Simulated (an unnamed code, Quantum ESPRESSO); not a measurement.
# Bands by layer and vacuum level of monolayer InSe, part 3 of 5

Aim: the bands that angle-resolved photoemission would see on monolayer InSe, and the vacuum level. Spin–orbit coupling is left out of the bands unless a step names it.

What experiments report for this system:
- Band energy, splitting at Gamma between upper valence band v and v1 (±3/2): 300 meV (micro-ARPES; exfoliated monolayer under graphene; 100 K; Graphene-covered monolayer; large uncertainty). “Indirect to direct gap crossover in two-dimensional InSe revealed by ARPES”, 2019, arxiv:1901.06943.

The unnamed code and Quantum ESPRESSO 7.5; DFT, PBEsol, plane-wave PAW, default files, scalar-relativistic (the session's first sound run).

So far, gap on the k-mesh (eV): step 2 (relaxation) 1.62; step 3 (layer-resolved bands, DOS and potential) 1.62.

**4. Quantum ESPRESSO: self-consistent run**

This step: DFT, PBEsol, plane waves, ultrasoft GBRV pseudopotentials, scalar-relativistic (Quantum ESPRESSO 7.5).

The main run's cell is run in Quantum ESPRESSO, with other potentials, to see which digits hang on the program.

Input file scf.in:

```
&control
  calculation = 'scf'
  prefix = 'pes'
  outdir = './tmp'
  pseudo_dir = './pp'
  tprnfor = .true.
/
&system
  ibrav = 0
  nat = 4
  ntyp = 2
  ecutwfc = 40.0
  ecutrho = 200.0
  occupations = 'smearing'
  nbnd = 27
  smearing = 'fd'
  degauss = 0.00147
/
&electrons
  conv_thr = 4e-09
  mixing_beta = 0.3
  electron_maxstep = 120
  mixing_mode = 'local-TF'
/
ATOMIC_SPECIES
Se 78.9710 se_pbesol_v1.uspp.F.UPF
In 114.8180 in_pbesol_v1.4.uspp.F.UPF
CELL_PARAMETERS angstrom
 4.000000000 0.000000000 0.000000000
 -2.000000000 3.464101615 0.000000000
 0.000000000 0.000000000 20.357712000
ATOMIC_POSITIONS crystal
Se 0.333333333 0.666666667 0.630163143
In 0.666666667 0.333333333 0.567668072
In 0.666666667 0.333333333 0.432398737
Se 0.333333333 0.666666667 0.369935881
K_POINTS automatic
6 6 1 0 0 0
```

Run with:

```
$ OMP_NUM_THREADS=1 mpirun -n 8 pw.x -nk 4 -in scf.in > scf.out
```

What it wrote:

```text
Program PWSCF v.7.5 starts

     This program is part of the open-source Quantum ESPRESSO suite
     for quantum simulation of materials; please cite
         "P. Giannozzi et al., J. Phys.:Condens. Matter 21 395502 (2009);
         "P. Giannozzi et al., J. Phys.:Condens. Matter 29 465901 (2017);
         "P. Giannozzi et al., J. Chem. Phys. 152 154105 (2020);
          URL
     in publications or presentations arising from this work. More details at

     Parallel version (MPI & OpenMP), running on       8 processor cores
     Number of MPI processes:                 8
     Threads/MPI process:                     1

     MPI processes distributed on     1 nodes
     112527 MiB available memory on the printing compute node when the environment starts

     Current dimensions of program PWSCF are:
     Max number of different atomic species (ntypx) = 10
     Max number of k-points (npk) =  40000
     Max angular momentum in pseudopotentials (lmaxx) =  4
     Message from routine setup:
     using ibrav=0 with symmetry is DISCOURAGED, use correct ibrav instead

     K-points division:     npool     =       4
     R & G space division:  proc/nbgrp/npool/nimage =       2
     Subspace diagonalization in iterative solution of the eigenvalue problem:
     a serial algorithm will be used

     Parallelization info
     --------------------
     sticks:   dense  smooth     PW     G-vecs:    dense   smooth      PW
     Min         393     318     93                45284    32532    5241
     Max         400     319     94                45285    32543    5254
     Sum         793     637    187                90569    65075   10495

     Using Slab Decomposition

     bravais-lattice index     =            0
     lattice parameter (alat)  =       7.5589  a.u.
     unit-cell volume          =    1903.6021 (a.u.)^3
     number of atoms/cell      =            4
     number of atomic types    =            2
     number of electrons       =        38.00
     number of Kohn-Sham states=           27
     kinetic-energy cutoff     =      40.0000  Ry
     charge density cutoff     =     200.0000  Ry
     scf convergence threshold =      4.0E-09
     mixing beta               =       0.3000
     number of iterations used =            8  local-TF  mixing
     Exchange-correlation= SLA  PW   PSX  PSC
                           (   1   4  10   8   0   0   0)

     celldm(1)=   7.558904  celldm(2)=   0.000000  celldm(3)=   0.000000
     celldm(4)=   0.000000  celldm(5)=   0.000000  celldm(6)=   0.000000

     crystal axes: (cart. coord. in units of alat)
               a(1) = (   1.000000   0.000000   0.000000 )
               a(2) = (  -0.500000   0.866025   0.000000 )
               a(3) = (   0.000000   0.000000   5.089428 )

     reciprocal axes: (cart. coord. in units 2 pi/alat)
               b(1) = (  1.000000  0.577350 -0.000000 )
               b(2) = (  0.000000  1.154701  0.000000 )
               b(3) = (  0.000000 -0.000000  0.196486 )

     PseudoPot. # 1 for Se read from file:
     ./pp/se_pbesol_v1.uspp.F.UPF
     Pseudo is Ultrasoft + core correction, Zval =  6.0
     Generated by new atomic code, or converted to UPF format
     Using radial grid of  877 points,  6 beta functions with:
                l(1) =   0
                l(2) =   0
                l(3) =   1
                l(4) =   1
                l(5) =   2
                l(6) =   2
     Q(r) pseudized with  8 coefficients,  rinner =    1.300   1.300   1.300
                                                       1.300   1.300

     PseudoPot. # 2 for In read from file:
     ./pp/in_pbesol_v1.4.uspp.F.UPF
     Pseudo is Ultrasoft + core correction, Zval = 13.0
     Generated by new atomic code, or converted to UPF format
     Using radial grid of  889 points,  6 beta functions with:
                l(1) =   0
                l(2) =   0
                l(3) =   1
                l(4) =   1
                l(5) =   2
                l(6) =   2
     Q(r) pseudized with  6 coefficients,  rinner =    1.400   1.400   1.400
                                                       1.400   1.400

     atomic species   valence    mass     pseudopotential
     Se                6.00    78.97100     Se( 1.00)
     In               13.00   114.81800     In( 1.00)

      6 Sym. Ops. (no inversion) found

   Cartesian axes

     site n.     atom                  positions (alat units)
         1        Se     tau(   1) = (  -0.0000000   0.5773503   3.2071699  )
         2        In     tau(   2) = (   0.5000000   0.2886751   2.8891058  )
         3        In     tau(   3) = (   0.5000000   0.2886751   2.2006622  )
         4        Se     tau(   4) = (  -0.0000000   0.5773503   1.8827620  )

     number of k points=     7  Fermi-Dirac smearing, width (Ry)=  0.0015
                       cart. coord. in units 2pi/alat
        k(    1) = (   0.0000000   0.0000000   0.0000000), wk =   0.0555556
        k(    2) = (   0.0000000   0.1924501   0.0000000), wk =   0.3333333
        k(    3) = (   0.0000000   0.3849002   0.0000000), wk =   0.3333333
        k(    4) = (   0.0000000  -0.5773503   0.0000000), wk =   0.1666667
        k(    5) = (   0.1666667   0.2886751   0.0000000), wk =   0.3333333
        k(    6) = (   0.1666667   0.4811252   0.0000000), wk =   0.6666667
        k(    7) = (   0.3333333   0.5773503   0.0000000), wk =   0.1111111

     Dense  grid:    90569 G-vectors     FFT dimensions: (  36,  36, 180)

     Smooth grid:    65075 G-vectors     FFT dimensions: (  32,  32, 160)

     Initial potential from superposition of free atoms

     starting charge      34.9999, renormalised to      38.0000

     negative rho (up, down):  3.365E-04 0.000E+00
     Starting wfcs are   26 randomized atomic wfcs +    1 random wfcs

     Self-consistent Calculation

     iteration #  1     ecut=    40.00 Ry     beta= 0.30
     Davidson diagonalization with overlap
     ethr =  1.00E-02,  avg # of iterations =  6.0

     negative rho (up, down):  1.737E-05 0.000E+00

     total energy              =    -353.74585168 Ry
     estimated scf accuracy    <       4.14078654 Ry

     iteration #  2     ecut=    40.00 Ry     beta= 0.30
     Davidson diagonalization with overlap
     ethr =  1.00E-02,  avg # of iterations =  1.0

     negative rho (up, down):  6.306E-06 0.000E+00

[...]
Davidson diagonalization with overlap
     ethr =  1.94E-04,  avg # of iterations =  7.9

     negative rho (up, down):  4.284E-06 0.000E+00

     total energy              =    -353.11041736 Ry
     estimated scf accuracy    <       0.02018653 Ry

     iteration #  5     ecut=    40.00 Ry     beta= 0.30
     Davidson diagonalization with overlap
     ethr =  5.31E-05,  avg # of iterations =  2.9

     negative rho (up, down):  1.184E-06 0.000E+00

     total energy              =    -353.11362757 Ry
     estimated scf accuracy    <       0.00123648 Ry

     iteration #  6     ecut=    40.00 Ry     beta= 0.30
     Davidson diagonalization with overlap
     ethr =  3.25E-06,  avg # of iterations =  7.3

     negative rho (up, down):  9.397E-07 0.000E+00

     total energy              =    -353.11358426 Ry
     estimated scf accuracy    <       0.00067024 Ry

     iteration #  7     ecut=    40.00 Ry     beta= 0.30
     Davidson diagonalization with overlap
     ethr =  1.76E-06,  avg # of iterations =  3.9

     negative rho (up, down):  1.649E-06 0.000E+00

     total energy              =    -353.11377828 Ry
     estimated scf accuracy    <       0.00037280 Ry

     iteration #  8     ecut=    40.00 Ry     beta= 0.30
     Davidson diagonalization with overlap
     ethr =  9.81E-07,  avg # of iterations =  2.0

     negative rho (up, down):  1.480E-04 0.000E+00

     total energy              =    -353.11367907 Ry
     estimated scf accuracy    <       0.00040977 Ry

     iteration #  9     ecut=    40.00 Ry     beta= 0.30
     Davidson diagonalization with overlap
     ethr =  9.81E-07,  avg # of iterations =  5.9

     negative rho (up, down):  2.646E-04 0.000E+00

     total energy              =    -353.11373613 Ry
     estimated scf accuracy    <       0.00007547 Ry

     iteration # 10     ecut=    40.00 Ry     beta= 0.30
     Davidson diagonalization with overlap
     ethr =  1.99E-07,  avg # of iterations =  6.4

     negative rho (up, down):  3.755E-04 0.000E+00

     total energy              =    -353.11376721 Ry
     estimated scf accuracy    <       0.00002306 Ry

     iteration # 11     ecut=    40.00 Ry     beta= 0.30
     Davidson diagonalization with overlap
     ethr =  6.07E-08,  avg # of iterations =  5.4

     negative rho (up, down):  2.433E-04 0.000E+00

     total energy              =    -353.11377338 Ry
     estimated scf accuracy    <       0.00000315 Ry

     iteration # 12     ecut=    40.00 Ry     beta= 0.30
     Davidson diagonalization with overlap
     ethr =  8.30E-09,  avg # of iterations =  3.7

     negative rho (up, down):  3.197E-04 0.000E+00

     total energy              =    -353.11377576 Ry
     estimated scf accuracy    <       0.00000112 Ry

     iteration # 13     ecut=    40.00 Ry     beta= 0.30
     Davidson diagonalization with overlap
     ethr =  2.95E-09,  avg # of iterations =  3.3

     negative rho (up, down):  3.274E-04 0.000E+00

     total energy              =    -353.11377603 Ry
     estimated scf accuracy    <       0.00000006 Ry

     iteration # 14     ecut=    40.00 Ry     beta= 0.30
     Davidson diagonalization with overlap
     ethr =  1.68E-10,  avg # of iterations =  2.3

     negative rho (up, down):  3.487E-04 0.000E+00

     total energy              =    -353.11377606 Ry
     estimated scf accuracy    <       0.00000002 Ry

     iteration # 15     ecut=    40.00 Ry     beta= 0.30
     Davidson diagonalization with overlap
     ethr =  4.02E-11,  avg # of iterations =  2.3

     negative rho (up, down):  3.584E-04 0.000E+00

     End of self-consistent calculation

          k = 0.0000 0.0000 0.0000 (  8171 PWs)   bands (ev):

   -15.2858 -15.0732 -15.0732 -14.9752 -14.9752 -14.9695 -14.9695 -14.7764
   -14.7764 -14.7729 -13.9261 -13.7554  -6.7281  -4.3156  -1.7559  -1.7559
    -1.6721  -1.6721  -1.3305   0.3455   1.5017   3.7698   3.7698   4.2546
     4.4247   5.0723   5.0723

          k = 0.0000 0.1925 0.0000 (  8167 PWs)   bands (ev):

   -15.2887 -15.1639 -15.0900 -15.0707 -14.9780 -14.9555 -14.9534 -14.8224
   -14.7787 -14.6862 -13.6379 -13.4892  -6.5994  -4.4834  -2.9970  -2.7386
    -2.0800  -1.9577  -1.2548   1.3269   2.1730   3.1321   4.0032   4.0375
     4.5750   4.8349   5.5324

          k = 0.0000 0.3849 0.0000 (  8127 PWs)   bands (ev):

   -15.3586 -15.2388 -15.2220 -15.0712 -14.9936 -14.9165 -14.9152 -14.8408
   -14.7825 -14.6249 -13.0462 -12.9331  -6.6399  -5.5327  -4.0145  -3.0136
    -2.6198  -2.4417  -1.6178   1.1781   1.4250   3.2654   3.5427   4.0973
     5.3930   5.4746   6.2030

          k = 0.0000-0.5774 0.0000 (  8118 PWs)   bands (ev):

   -15.4089 -15.2954 -15.2209 -15.0730 -15.0012 -14.8973 -14.8941 -14.8481
   -14.7837 -14.6021 -12.7090 -12.6188  -6.9649  -6.1893  -3.8529  -2.8535
    -2.8400  -2.6533  -2.2397   1.0074   1.1034   2.9229   3.2486   4.0382
     5.8877   6.3614   6.6205

          k = 0.1667 0.2887 0.0000 (  8143 PWs)   bands (ev):

   -15.3293 -15.2192 -15.2035 -15.0754 -14.9833 -14.9329 -14.9313 -14.8323
   -14.7846 -14.6383 -13.2017 -13.0794  -6.5381  -5.1320  -3.7246  -2.9748
    -2.9306  -2.6875  -1.3891   1.9025   2.0463   3.0759   3.9893   4.0310
     4.6146   5.2848   5.6389

          k = 0.1667 0.4811 0.0000 (  8112 PWs)   bands (ev):

   -15.3965 -15.2873 -15.2216 -15.0848 -14.9867 -14.9122 -14.9096 -14.8348
   -14.7917 -14.6051 -12.7141 -12.6239  -6.8016  -5.9555  -3.9510  -3.4342
    -3.3745  -2.7041  -2.0135   1.4839   1.7451   3.0319   3.6732   4.0867
     5.3580   6.2744   6.3158

          k = 0.3333 0.5774 0.0000 (  8094 PWs)   bands (ev):

   -15.4078 -15.3051 -15.2200 -15.0974 -14.9707 -14.9255 -14.9111 -14.8154
   -14.8103 -14.5985 -12.5363 -12.4597  -6.8004  -6.0003  -4.4863  -4.1390
    -3.0628  -2.5656  -2.3893   1.2608   1.9839   2.7969   3.7972   5.2314
     6.3421   6.3453   6.7910

     the Fermi energy is    -0.0714 ev

!    total energy              =    -353.11377606 Ry
     estimated scf accuracy    <          3.3E-09 Ry
     smearing contrib. (-TS)   =      -0.00000000 Ry
     internal energy E=F+TS    =    -353.11377606 Ry

     The total energy is F=E-TS. E is the sum of the following terms:
     one-electron contribution =   -1162.30911975 Ry
     hartree contribution      =     596.25292842 Ry
     xc contribution           =    -133.59212863 Ry
     ewald contribution        =     346.53454390 Ry

     convergence has been achieved in  15 iterations

     negative rho (up, down):  3.584E-04 0.000E+00

     Forces acting on atoms (cartesian axes, Ry/au):

     atom    1 type  1   force =     0.00000000    0.00000000    0.00237051
     atom    2 type  2   force =     0.00000000    0.00000000    0.00136772
     atom    3 type  2   force =     0.00000000    0.00000000   -0.00119481
     atom    4 type  1   force =     0.00000000    0.00000000   -0.00254342

     Total force =     0.003923     Total SCF correction =     0.000146

     XML data file, charge density, pseudopotentials, collected wavefunctions

     Called by init_run:

     Called by electrons:

     Called by c_bands:

     Called by *egterg:

     Called by h_psi:

     General routines

     Parallel routines

=------------------------------------------------------------------------------=
   JOB DONE.
=------------------------------------------------------------------------------=
```

This step gave:

```yaml
free_energy: -4804.3577 eV
fermi_energy: -0.07145 eV
gap_on_the_k_mesh: 1.600 eV
```

**5. Quantum ESPRESSO: planar potential**

pp.x writes the bare plus Hartree potential and average.x takes its planar mean, whose flat part in the vacuum is the vacuum level.

Input file pp.in:

```
&inputpp
  prefix = 'pes'
  outdir = './tmp'
  filplot = 'v.dat'
  plot_num = 11
/
```

Input file average.in:

```
1
v.dat
1.0
400
3
3.779
```

Run with:

```
$ OMP_NUM_THREADS=1 pp.x -in pp.in > pp.out
$ OMP_NUM_THREADS=1 average.x < average.in > average.out
```

What it wrote:

```text
[banner, memory and clock lines left out]
Program POST-PROC v.7.5 starts

          URL

     ./tmp/pes.save/

     IMPORTANT: XC functional enforced from input :
     Exchange-correlation= PBESOL
                           (   1   4  10   8   0   0   0)
     Any further DFT definition will be discarded
     Please, verify this is what you really want

     G-vector sticks info

     negative rho (up, down):  3.584E-04 0.000E+00

     Calling punch_plot, plot_num =  11
     Writing data to file  v.dat
     Message from routine chdens:
     namelist plot not found or invalid, exiting
```

Numbers from this step:

```yaml
ionisation_potential_upper_face: 5.979 eV
upper_vacuum_level_less_the_lowest_empty_level_kohn_sham_affinity: 4.379 eV
ionisation_potential_lower_face: 5.979 eV
```

From the valence-band maximum. The planar mean, electrostatic potential by z:

z (Å), planar mean, electrostatic potential (eV) and a bar from the least value:
```
      0.0        6.0 ##############################
      0.5        6.0 ##############################
      1.0        6.0 ##############################
      1.5        6.0 ##############################
      2.0        6.0 ##############################
      2.5        6.0 ##############################
      3.0        6.0 ##############################
      3.5        6.0 ##############################
      4.0        6.0 ##############################
      4.5        6.0 ##############################
      5.0        6.0 ##############################
      5.5        5.9 ##############################
      6.0        5.6 #############################
      6.5        4.2 ###########################
      7.0       -1.8 ###############
      7.5       -9.8 
      8.0       -8.0 ###
      8.5       -8.6 ##
      9.0       -8.3 ###
      9.5       -1.8 ###############
     10.0        2.9 ########################
     10.5        2.2 #######################
     11.0       -3.9 ###########
     11.5       -9.1 #
     12.0       -7.8 ####
     12.5       -8.9 ##
     13.0       -8.5 ###
     13.5        0.7 ####################
     14.0        4.8 ############################
     14.5        5.7 #############################
     15.0        5.9 ##############################
     15.5        6.0 ##############################
     16.0        6.0 ##############################
     16.5        6.0 ##############################
     17.0        6.0 ##############################
     17.5        6.0 ##############################
     18.0        6.0 ##############################
     18.5        6.0 ##############################
     19.0        6.0 ##############################
     19.5        6.0 ##############################
     20.0        6.0 ##############################
```

(Continued in part 4 of 5.)

[Logs are printed without paths, hosts, clocks, repeated set-up lines and the standing remarks that a program may print on its own settings, such as how far it seeks lower states.]

[Hosts, paths, dates, database ids (printed as entryN), source tags and the programs' standing remarks are cut or masked in the printed files.]

[Maps of the electrostatic potential energy from the unnamed code leave out the sawtooth potential of an applied field or a dipole correction, so their vacuum need not be flat; work functions include it.]
